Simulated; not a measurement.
# Magnetic state of MnAu from several starts

Aim: find out whether MnAu carries moments, and which collinear order costs least.

Main program and level: unnamed code; PBEsol; plane-wave spin-polarised DFT, collinear, PAW, self-consistent single point; PAW set soft_1.

### Step 1. The starting structure

It takes space group P4/mmm (No. 123, tetragonal). The conventional cell has a = 3.189 Å, b = 3.189 Å, c = 3.310 Å, α = 90.00°, β = 90.00°, γ = 90.00°. Nearest to Mn lie 8 Au at 2.80 Å. Nearest to Au lie 8 Mn at 2.80 Å. Farther neighbours are not listed.

### Step 2. Order 1, typed as ferro +

The first start has every moment pointing the same way.

File input.yaml:

```yaml
crystal:
  lattice:
    - [3.188725, 0.0, 0.0]
    - [0.0, 3.188725, 0.0]
    - [0.0, 0.0, 3.309863]
  atoms:
    - { symbol: Mn, position: [0.5, 0.5, 0.5], spin: 3.5 }
    - { symbol: Au, position: [0.0, 0.0, 0.0] }
magnetization:
  spin_polarized: true
kpoints:
  mp_grid: { grid: [12, 12, 12] }
hamiltonian:
  xc: pbesol
  pseudopotentials: { kind: paw, paw: { folder: soft_1 }, xc_functional: pbe }
scf:
  occupations: { method: fermi_dirac, width: 0.1 }
  lower_state_search: "off"
checkpoint:
  write: ground.run
  compress: false
  write_wavefunctions: false
  write_every: 100000
```

Command:

```
> dft run input.yaml --threads 4 --pin off --max-ram 8192MiB --backend cpu --events-out ev --progress --plain --runs-dir out
```

Numbers of over 12 decimals in the logs are rounded to 6 here.

What it wrote:

```text
Engine: dft, x86_64-unknown-linux-gnu
Pseudopotentials: kind: paw
Pseudopotential: Mn, paw, valence charge 15, recommended cutoff 420 eV (normal), soft_1/Mn.paw
Pseudopotential: Au, paw, valence charge 19, recommended cutoff 420 eV (normal), soft_1/Au.paw
Functional definition: PBEsol
  exchange = pbesol_x
  correlation = pbesol_c
Crystal: 2 atoms, lattice volume = 33.655 Å³
Basis set: ecut = 420 eV, 675 PW (Γ)
Bands: 23, of which v1, the nominal top of the filled ones, is band 17 counted from 1 (16 counted from 0)
Symmetry: 16 space group operations
Space group: P4/mmm (ITA 123), of the structure as read, at distance tolerance 3.2e-5 Å
Magnetic group: BNS 123.339 (UNI 999), of the structure as read, at distance tolerance 3.2e-5 Å
k-points: 196 of 1728
Non-local potential: Mn, projectors of the file, l = 0: 3, l = 1: 2, l = 2: 3, l = 3: 1
Non-local potential: Au, projectors of the file, l = 0: 3, l = 1: 2, l = 2: 2, l = 3: 1
PAW form: soft (Blöchl's): semilocal exchange-correlation on the pseudo side does not see the compensation charge
PAW frozen core: Mn, regenerated for the run's functional, and the local potential with it (the file was generated under x = pbe(κ = 0.804, μ = 0.219515), c = pbe(β = 0.066725))
PAW frozen core: Au, regenerated for the run's functional, and the local potential with it (the file was generated under x = pbe(κ = 0.804, μ = 0.219515), c = pbe(β = 0.066725))
PAW one-centre angular grid: Mn, 590 points (default); XC on 64 Gauss nodes
PAW one-centre angular grid: Au, 590 points (default); XC on 64 Gauss nodes
Initial density: superposition of atomic densities (chi_scale 0.1, normalization cell, long waves kept (reshape's long-wave potential 0.00 eV rms))
Starting moments: Σ|m| = 3.5 μB on 1 of 2 sites
Initial wavefunctions: pseudopotential atomic-orbital guess
Functional: x = pbesol(κ = 0.804, μ = 0.123457), c = pbesol(β = 0.046)
SCF iter   1: F=—  HF=-16898.096734 eV  |F-HF|=—  |Δ(HF+E_count)|=         —  Δρ=5.52e-1 (↑2.55e-1 ↓5.52e-1)  dr2=2.85e2  dr2_m=1.04e1  M=0.436 μB ∫|m|=0.456 μB  β_m=0.30  ethr=3.10e-3  ⟨swp⟩=4.4  Hψ=32645  notcnv=0
preconditioner: auto → none  [metal: Δε(μ)=0.003 eV  Ē_g=8.778 eV  σ=0.100 eV  W_gap=0.01  n_scr=6 (ndim 8)  ℏωp=27.2 eV  f_vac=0.000  D(μ)=2.92/eV (n_scr^D=32)  sad-step TF]
SCF iter   2: F=—  HF=-16881.572427 eV  |F-HF|=—  |Δ(HF+E_count)|=    1.65e1  Δρ=1.85e-1 (↑1.85e-1 ↓1.21e-1)  dr2=2.30e1  dr2_m=3.41e-1  M=3.198 μB ∫|m|=3.261 μB  β_m=0.30  ethr=3.10e-3  ⟨swp⟩=4.0  Hψ=26217  notcnv=0  defer=33
SCF iter   3: F=—  HF=-16877.405552 eV  |F-HF|=—  |Δ(HF+E_count)|=    4.17e0  Δρ=7.70e-2 (↑3.12e-2 ↓7.70e-2)  dr2=2.16e0  dr2_m=4.23e-1  M=3.872 μB ∫|m|=3.949 μB  β_m=0.30  ethr=3.10e-3  ⟨swp⟩=3.1  Hψ=22759  notcnv=0  defer=33
SCF iter   4: F=—  HF=-16877.166972 eV  |F-HF|=—  |Δ(HF+E_count)|=   2.39e-1  Δρ=4.96e-2 (↑2.71e-2 ↓4.96e-2)  dr2=3.61e-1  dr2_m=3.92e-1  M=3.952 μB ∫|m|=4.038 μB  β_m=0.30  ethr=3.10e-3  ⟨swp⟩=2.3  Hψ=16707  notcnv=0  defer=28
SCF iter   5: F=—  HF=-16877.246063 eV  |F-HF|=—  |Δ(HF+E_count)|=   7.91e-2  Δρ=3.32e-2 (↑2.71e-2 ↓3.32e-2)  dr2=1.71e-2  dr2_m=2.78e-1  M=3.998 μB ∫|m|=4.091 μB  β_m=0.30  ethr=1.06e-3  ⟨swp⟩=2.4  Hψ=15410  notcnv=0  defer=26
SCF iter   6: F=—  HF=-16877.304438 eV  |F-HF|=—  |Δ(HF+E_count)|=   5.84e-2  Δρ=2.68e-2 (↑2.15e-2 ↓2.68e-2)  dr2=1.74e-2  dr2_m=1.79e-1  M=4.039 μB ∫|m|=4.138 μB  β_m=0.30  ethr=5.04e-5  ⟨swp⟩=2.0  Hψ=14820  notcnv=0  defer=29
Mixer restart at iter 6: flushing history
spin-set hold released at iteration 6 (the charge has settled, or the pull on large starting moments outlasts its swing): the magnetisation degrees of freedom join the quasi-Newton model from the next iteration; the mixer history was flushed
SCF iter   7: F=—  HF=-16877.331350 eV  |F-HF|=—  |Δ(HF+E_count)|=   2.69e-2  Δρ=2.01e-2 (↑2.01e-2 ↓1.81e-2)  dr2=2.37e-3  dr2_m=1.12e-1  M=4.059 μB ∫|m|=4.164 μB  β_m=0.65  ethr=5.04e-5  ⟨swp⟩=2.3  Hψ=13336  notcnv=0  defer=29
SCF iter   8: F=—  HF=-16877.547051 eV  |F-HF|=—  |Δ(HF+E_count)|=   2.16e-1  Δρ=2.66e-2 (↑2.61e-2 ↓2.66e-2)  dr2=1.04e0  dr2_m=1.85e-3  M=4.130 μB ∫|m|=4.249 μB  β_m=0.33  ethr=6.96e-6  ⟨swp⟩=3.5  Hψ=25089  notcnv=0  defer=30  recentre
SCF iter   9: F=—  HF=-16877.367438 eV  |F-HF|=—  |Δ(HF+E_count)|=   1.80e-1  Δρ=6.11e-3 (↑4.78e-3 ↓6.11e-3)  dr2=1.18e-3  dr2_m=9.10e-3  M=4.130 μB ∫|m|=4.250 μB  β_m=0.48  ethr=6.96e-6  ⟨swp⟩=2.7  Hψ=22291  notcnv=0  defer=31
SCF iter  10: F=—  HF=-16877.369567 eV  |F-HF|=—  |Δ(HF+E_count)|=   2.13e-3  Δρ=7.83e-4 (↑3.99e-4 ↓7.83e-4)  dr2=2.86e-4  dr2_m=6.43e-5  M=4.152 μB ∫|m|=4.278 μB  β_m=0.64  ethr=3.47e-6  ⟨swp⟩=2.0  Hψ=14537  notcnv=0  defer=31
SCF iter  11: F=—  HF=-16877.369734 eV  |F-HF|=—  |Δ(HF+E_count)|=   1.68e-4  Δρ=5.19e-4 (↑5.19e-4 ↓2.09e-4)  dr2=4.08e-5  dr2_m=3.60e-5  M=4.150 μB ∫|m|=4.275 μB  β_m=0.62  ethr=8.40e-7  ⟨swp⟩=2.0  Hψ=12425  notcnv=0  defer=31
SCF iter  12: F=—  HF=-16877.369731 eV  |F-HF|=—  |Δ(HF+E_count)|=   3.70e-6  Δρ=1.98e-4 (↑1.98e-4 ↓1.66e-4)  dr2=1.36e-6  dr2_m=9.89e-6  M=4.151 μB ∫|m|=4.276 μB  β_m=0.73  ethr=1.20e-7  ⟨swp⟩=2.1  Hψ=13014  notcnv=0  defer=31
SCF iter  13: F=—  HF=-16877.369733 eV  |F-HF|=—  |Δ(HF+E_count)|=   2.11e-6  Δρ=6.39e-5 (↑2.42e-5 ↓6.39e-5)  dr2=4.86e-7  dr2_m=5.86e-7  M=4.152 μB ∫|m|=4.277 μB  β_m=0.71  ethr=4.00e-9  ⟨swp⟩=2.4  Hψ=14236  notcnv=0  defer=31
SCF iter  14: F=-16877.369733 eV  HF=-16877.369733 eV  |F-HF|=4.55e-10  |Δ(HF+E_count)|=   7.64e-8  Δρ=3.87e-6 (↑1.67e-6 ↓3.87e-6)  dr2=2.40e-9  dr2_m=1.98e-9  M=4.152 μB ∫|m|=4.277 μB  ethr=2.94e-10  ⟨swp⟩=1.9  Hψ=23742  notcnv=0
SCF 1 converged in 14 iterations: F = -16877.369733 eV  dr2 = 2.40e-9
  greatest PAW one-centre occupation: 1.001 electrons in one spin orbital (limit 2), on the Au atom at site 1 (counted from 0), in its partial waves of l = 0
SCF converged after 14 iterations
Magnetization: 4.1517 μB (19.0759 up, 14.9241 down)
Absolute magnetization: 4.2784 μB (∫|ρ↑−ρ↓|, with the PAW one-centre terms)
Spin contamination: 0.1211 ħ² per cell (⟨S²⟩ above its minimum at these occupations)
Per-site moments (μB) at R_I (Å): [(3.951604, 1.153731), (0.094385, 1.153731)]
Free energy (F): -16877.369733 eV
Harris-Foulkes:  -16877.369733 eV  (|F-HF|=4.55e-10)
Internal energy: -16877.329843 eV  (E = F + TS)
E sigma→0 (E₀):  -16877.349788 eV
Entropy (-TS):   -0.039890 eV (-19.945 meV/atom)
Fermi energy:    16.776004 eV
--- Per-component energies (eV) ---
  E_band       = -501.646958
  E_kinetic    = 889.434690
  E_local      = -3980.833860  (includes V_loc(G=0)·N_el)
  E_nonlocal   = 564.895457
  E_hartree    = 1585.930854
  E_xc         = -320.290293
  E_vxc        = -397.264446  (∫ρ·V_xc dr)
  E_paw        = -10890.001900  (= ΣΔE_a)
  E_vpaw       = -749.738908  (= ΣTr[D̂ρ^β])
  E_aug_tail   = 0.001720  (compensation charges beyond the density's cutoff)
  E_ewald      = -4726.945689
  E_core_change = 0.479178  (= ΣΔE_core)
  E_smearing   = -0.039890  (= −TS)
  E_closure    = 0.000000  (closes the sum)
  Σ components = -16877.369733   (vs F -16877.369733, Δ=0.00e0)
```

The job ended after 12 s (4 threads of AMD EPYC 7571, shared host; peak memory 0.64 GiB; 45 s of CPU time).

Site moment by atom:

```tsv
atom	site moment (μB)
Mn1	3.95
Au2	0.09
```

The run ends ferromagnetic, with moments up to 3.95 μB.

### Step 3. Start 2: antiferro q=(1/2,1/2,1/2) +−

Wavevectors q are in fractions of the reciprocal vectors of the first cell as typed.

Now an order with opposed moments, at the same cutoff and smearing.

The cell is doubled to 4 atoms to hold this order.

input.yaml, the sections that differ from step 2:

```yaml
crystal:
  lattice:
    - [6.37745, 0.0, 0.0]
    - [3.188725, 3.188725, 0.0]
    - [3.188725, 0.0, 3.309863]
  atoms:
    - { symbol: Mn, position: [0.75, 0.5, 0.5], spin: 3.5 }
    - { symbol: Mn, position: [0.25, 0.5, 0.5], spin: -3.5 }
    - { symbol: Au, position: [0.0, 0.0, 0.0] }
    - { symbol: Au, position: [0.5, 0.0, 0.0] }
kpoints:
  mp_grid: { grid: [6, 12, 12] }
# magnetization, hamiltonian, scf, checkpoint: as in step 2
```

What it wrote:

```text
[...]
Crystal: 4 atoms, lattice volume = 67.309 Å³
Basis set: ecut = 420 eV, 1331 PW (Γ)
Bands: 45, of which v1, the nominal top of the filled ones, is band 34 counted from 1 (33 counted from 0)
[... 1 set-up line left out ...]
[...]
k-points: 100 of 864
[...]
Starting moments: Σ|m| = 7 μB on 2 of 4 sites
Starting magnetic order: antiferromagnet; a translation exchanges its spin sublattices: spin-degenerate at every k-point
[...]
the translation (0.5, 0, 0) carries every atom to within crystal.symmetry.tolerance of an atom of its element with the starting moment reversed, but both spin channels are solved: the dense FFT box has an odd point count along it
SCF iter   1: F=—  HF=-33796.252192 eV  |F-HF|=—  |Δ(HF+E_count)|=         —  Δρ=4.28e-1 (↑4.28e-1 ↓4.28e-1)  dr2=5.68e2  dr2_m=2.05e1  M=-0.000 μB ∫|m|=0.890 μB  β_m=0.30  ethr=3.10e-3  ⟨swp⟩=5.2  Hψ=28987  notcnv=0  defer=126
[...]
spin=Collinear: Kerker preconditioning applied to the charge; magnetization (m = ρ↑ − ρ↓) channel mixes plain (no charge-response kernel on spin).
SCF iter   2: F=—  HF=-33763.673916 eV  |F-HF|=—  |Δ(HF+E_count)|=    3.26e1  Δρ=1.60e-1 (↑1.60e-1 ↓1.60e-1)  dr2=4.75e1  dr2_m=8.63e-1  M=0.000 μB ∫|m|=6.389 μB  β_m=0.30  ethr=3.10e-3  ⟨swp⟩=4.1  Hψ=24808  notcnv=0  defer=340
[...]
SCF iter  12: F=-33754.938396 eV  HF=-33754.938396 eV  |F-HF|=2.89e-8  |Δ(HF+E_count)|=   2.19e-8  Δρ=4.23e-6 (↑4.21e-6 ↓4.23e-6)  dr2=4.63e-8  dr2_m=5.16e-10  M=0.000 μB ∫|m|=8.364 μB  ethr=1.47e-10  ⟨swp⟩=9.0  Hψ=30183  notcnv=0
SCF 1 converged in 12 iterations: F = -33754.938396 eV  dr2 = 4.63e-8
[...]
SCF converged after 12 iterations
Magnetization: 0.0000 μB (34.0000 up, 34.0000 down)
Absolute magnetization: 8.3890 μB (∫|ρ↑−ρ↓|, with the PAW one-centre terms)
[...]
Per-site moments (μB) at R_I (Å): [(3.943255, 1.153731), (-3.943254, 1.153731), (-7.619055032990548e-9, 1.153731), (-7.619054481572923e-9, 1.153731)]
Free energy (F): -33754.938396 eV
[...]
Internal energy: -33754.865751 eV  (E = F + TS)
E sigma→0 (E₀):  -33754.902074 eV
Entropy (-TS):   -0.072645 eV (-18.161 meV/atom)
Fermi energy:    16.716089 eV
[...]
```

The job ended after 22 s (4 threads; peak memory 0.85 GiB; 85 s of CPU time).

Site moment by atom:

```tsv
atom	site moment (μB)
Mn1	3.94
Mn2	-3.94
Au3	0.00
Au4	0.00
```

The run ends antiferromagnetic, with moments up to 3.94 μB, 49.7 meV an atom below the first run in free energy.

### Step 4. Run 3 (antiferro q=(0,0,1/2) +−)

The density is converged from the given moments; the state reached depends on that start.

This order needs a doubled cell of 4 atoms.

This run holds the same structure in another cell (a 6.377 → 3.189 Å, b 4.510 → 3.189 Å, c 4.596 → 6.620 Å, α 60.6 → 90.0°, β 46.1 → 90.0°, γ 45.0 → 90.0°).

input.yaml, the sections that differ from step 3:

```yaml
crystal:
  lattice:
    - [3.188725, 0.0, 0.0]
    - [0.0, 3.188725, 0.0]
    - [0.0, 0.0, 6.619726]
  atoms:
    - { symbol: Mn, position: [0.5, 0.5, 0.25], spin: 3.5 }
    - { symbol: Mn, position: [0.5, 0.5, 0.75], spin: -3.5 }
    - { symbol: Au, position: [0.0, 0.0, 0.0] }
    - { symbol: Au, position: [0.0, 0.0, 0.5] }
kpoints:
  mp_grid: { grid: [12, 12, 6] }
# magnetization, hamiltonian, scf, checkpoint: as in step 3
```

What it wrote:

```text
[...]
Crystal: 4 atoms, lattice volume = 67.309 Å³
Basis set: ecut = 420 eV, 1343 PW (Γ)
Bands: 45, of which v1, the nominal top of the filled ones, is band 34 counted from 1 (33 counted from 0)
[... 1 set-up line left out ...]
[...]
k-points: 112 of 864
[...]
Starting moments: Σ|m| = 7 μB on 2 of 4 sites
[...]
Absolute magnetization: 8.4888 μB (∫|ρ↑−ρ↓|, with the PAW one-centre terms)
[...]
Per-site moments (μB) at R_I (Å): [(3.949120, 1.153731), (-3.949120, 1.153731), (-1.788908740359409e-8, 1.153731), (-1.788908776857214e-8, 1.153731)]
Free energy (F): -33754.912624 eV
[...]
Internal energy: -33754.845869 eV  (E = F + TS)
E sigma→0 (E₀):  -33754.879246 eV
Entropy (-TS):   -0.066754 eV (-16.689 meV/atom)
Fermi energy:    16.739843 eV
[...]
[key lines of the parts left out:]
SCF converged after 14 iterations
Magnetization: -0.0000 μB (34.0000 up, 34.0000 down)
```

The job ended after 29 s (4 threads; peak memory 0.86 GiB).

Site moment by atom:

```tsv
atom	site moment (μB)
Mn1	3.95
Mn2	-3.95
Au3	0.00
Au4	0.00
```

The run ends antiferromagnetic, with moments up to 3.95 μB, 43.3 meV an atom below the first run in free energy.

### Step 5. Start 4: antiferro q=(1/2,1/2,0) +−

A self-consistent run from these starting moments shows which magnetic state they lead to.

The cell is doubled to 4 atoms to hold this order.

This run holds the same structure in another cell (a 3.189 → 6.377 Å, b 3.189 → 4.510 Å, c 6.620 → 3.310 Å, γ 90.0 → 45.0°).

input.yaml, the sections that differ from step 4:

```yaml
crystal:
  lattice:
    - [6.37745, 0.0, 0.0]
    - [3.188725, 3.188725, 0.0]
    - [0.0, 0.0, 3.309863]
  atoms:
    - { symbol: Mn, position: [0.0, 0.5, 0.5], spin: 3.5 }
    - { symbol: Mn, position: [0.5, 0.5, 0.5], spin: -3.5 }
    - { symbol: Au, position: [0.0, 0.0, 0.0] }
    - { symbol: Au, position: [0.5, 0.0, 0.0] }
kpoints:
  mp_grid: { grid: [6, 12, 12] }
# magnetization, hamiltonian, scf, checkpoint: as in step 4
```

What it wrote:

```text
[...]
Crystal: 4 atoms, lattice volume = 67.309 Å³
Basis set: ecut = 420 eV, 1339 PW (Γ)
Bands: 45, of which v1, the nominal top of the filled ones, is band 34 counted from 1 (33 counted from 0)
[... 1 set-up line left out ...]
[...]
k-points: 112 of 864
[...]
Starting moments: Σ|m| = 7 μB on 2 of 4 sites
[...]
Absolute magnetization: 8.3305 μB (∫|ρ↑−ρ↓|, with the PAW one-centre terms)
[...]
Per-site moments (μB) at R_I (Å): [(3.938328, 1.153731), (-3.938353, 1.153731), (-1.7694171107562371e-6, 1.153731), (-1.7694171114431203e-6, 1.153731)]
Free energy (F): -33754.591888 eV
[...]
Internal energy: -33754.477270 eV  (E = F + TS)
E sigma→0 (E₀):  -33754.534579 eV
Entropy (-TS):   -0.114618 eV (-28.654 meV/atom)
Fermi energy:    16.862892 eV
[...]
[key lines of the parts left out:]
SCF converged after 12 iterations
Magnetization: -0.0000 μB (34.0000 up, 34.0000 down)
```

It took 22 s on 4 threads; peak memory 0.86 GiB.

The run ends antiferromagnetic, with moments up to 3.94 μB, 36.9 meV an atom above the first run in free energy.

### Step 6. Order 5, typed as antiferro q=(0,1/2,1/2) +−

This order needs a doubled cell of 4 atoms.

This run holds the same structure in another cell (a 6.377 → 3.189 Å, b 4.510 → 6.377 Å, c 3.310 → 4.596 Å, α 90.0 → 46.1°, γ 45.0 → 90.0°).

input.yaml, the sections that differ from step 5:

```yaml
crystal:
  lattice:
    - [3.188725, 0.0, 0.0]
    - [0.0, 6.37745, 0.0]
    - [0.0, 3.188725, 3.309863]
  atoms:
    - { symbol: Mn, position: [0.5, 0.0, 0.5], spin: 3.5 }
    - { symbol: Mn, position: [0.5, 0.5, 0.5], spin: -3.5 }
    - { symbol: Au, position: [0.0, 0.0, 0.0] }
    - { symbol: Au, position: [0.0, 0.5, 0.0] }
kpoints:
  mp_grid: { grid: [12, 6, 12] }
# magnetization, hamiltonian, scf, checkpoint: as in step 5
```

What it wrote:

```text
[...]
Crystal: 4 atoms, lattice volume = 67.309 Å³
Basis set: ecut = 420 eV, 1335 PW (Γ)
Bands: 45, of which v1, the nominal top of the filled ones, is band 34 counted from 1 (33 counted from 0)
Symmetry: 8 space group operations
[...]
k-points: 175 of 864
[...]
Starting moments: Σ|m| = 7 μB on 2 of 4 sites
[...]
Absolute magnetization: 8.3068 μB (∫|ρ↑−ρ↓|, with the PAW one-centre terms)
[...]
Per-site moments (μB) at R_I (Å): [(3.924820, 1.153731), (-3.924825, 1.153731), (-1.4643780924050963e-7, 1.153731), (-1.4643780884708223e-7, 1.153731)]
Free energy (F): -33754.587599 eV
[...]
Internal energy: -33754.479033 eV  (E = F + TS)
E sigma→0 (E₀):  -33754.533316 eV
Entropy (-TS):   -0.108566 eV (-27.142 meV/atom)
Fermi energy:    16.835156 eV
[...]
[key lines of the parts left out:]
SCF converged after 14 iterations
Magnetization: -0.0000 μB (34.0000 up, 34.0000 down)
```

Elapsed: 44 s, on 4 threads; peak memory 1.1 GiB; 2.8 min of CPU time.

The run ends antiferromagnetic, with moments up to 3.92 μB, 38.0 meV an atom above the first run in free energy.

### Step 7. Ranking

Lowest of the starts tried; no proof of the ground state. Ranking, by row:

```tsv
typed order	final state	order kept	energy over the lowest (meV an atom)	energy (meV a magnetic atom)	largest moment (μB)	net moment (μB a cell)	atoms
antiferro q=(1/2,1/2,1/2) +-	antiferromagnetic	yes	0	0	3.943	0	4
antiferro q=(0,0,1/2) +-	antiferromagnetic	yes	6.443	12.89	3.949	0	4
ferro +	ferromagnetic	yes	49.73	99.47	3.952	4.152	2
antiferro q=(1/2,1/2,0) +-	antiferromagnetic	yes	86.63	173.3	3.938	0	4
antiferro q=(0,1/2,1/2) +-	antiferromagnetic	yes	87.7	175.4	3.925	0	4
```

### Step 8. Check by the couplings

Couplings from a run on the lowest state (constrained moments), for some of the shells:

```tsv
pair	distance (Å)	mean J (meV)	range within the shell (meV)
Mn–Mn	3.19	3.64	0
Mn–Mn	3.31	7.15	0
Mn–Mn	4.51	1.10	0
Mn–Mn	4.60	0.911	0
Mn–Mn	5.59	-11.1	0
Mn–Mn	6.38	0.470	0
Mn–Mn	6.62	0.294	0
Mn–Mn	7.13	-0.608	0
```

With E = −Σ J e·e over ordered pairs, summed pair by pair out to 11.63 Å, the orders cost (meV a magnetic atom):

```tsv
typed order	self-consistent	from the couplings
antiferro q=(1/2,1/2,1/2) +-	0.0	0.0
antiferro q=(0,0,1/2) +-	12.9	-27.7
ferro +	99.5	121.2
antiferro q=(1/2,1/2,0) +-	173.3	171.8
antiferro q=(0,1/2,1/2) +-	175.4	178.2
```

### Step 9. Outcome

```json
{
 "lowest state found": "antiferromagnetic (typed antiferro q=(1/2,1/2,1/2) +−)",
 "largest site moment in that state": "3.94 μB",
 "net moment a cell in that state": "0 μB",
 "next state": "antiferromagnetic, 12.9 meV a magnetic atom higher"
}
```

Of the runs that finished, the antiferromagnetic state from the start «antiferro q=(1/2,1/2,1/2) +−» lies lowest, with moments up to 3.94 μB, 13 meV a magnetic atom below the next, another antiferromagnetic state. The moments on Mn change by no more than 1 % between the orders, so they keep their size. A coupling run on the lowest state with moments reads a negative rotation (-99 meV a cell at q = (0.00, -0.50, 0.00) of its cell, a point of a coarse mesh), so another order, collinear or not, may lie lower; for orders in the ranking the self-consistent energies outweigh this reading. The couplings rank the orders otherwise than the self-consistent runs; why was not tested.

What this leaves open: Only free energies at a smearing of 0.1 eV are compared; with states at the Fermi level the differences shift at zero width. Only the starts of this study were tried; further patterns, canted and longer-period orders are not in the ranking. The cell is a computed entry of a database, at its computed volume; whether it is the phase that this substance takes at low temperature was not checked, so the results belong to this structure alone. The program's own search for lower states was off in the run that this rests on.

[Logs and program files are shortened in this print: banners, set-up blocks, solver, clock and traceback lines can be left out without a mark of their own.]

[Logs are printed without paths, hosts, clocks, repeated set-up lines and the standing remarks that a program may print on its own settings, such as how far it seeks lower states.]

[Hosts, paths, dates, database ids (printed as entryN), source tags and the programs' standing remarks are cut or masked in the printed files.]

[Where a cell is said to come from a database of computed structures, the database is the Materials Project.]
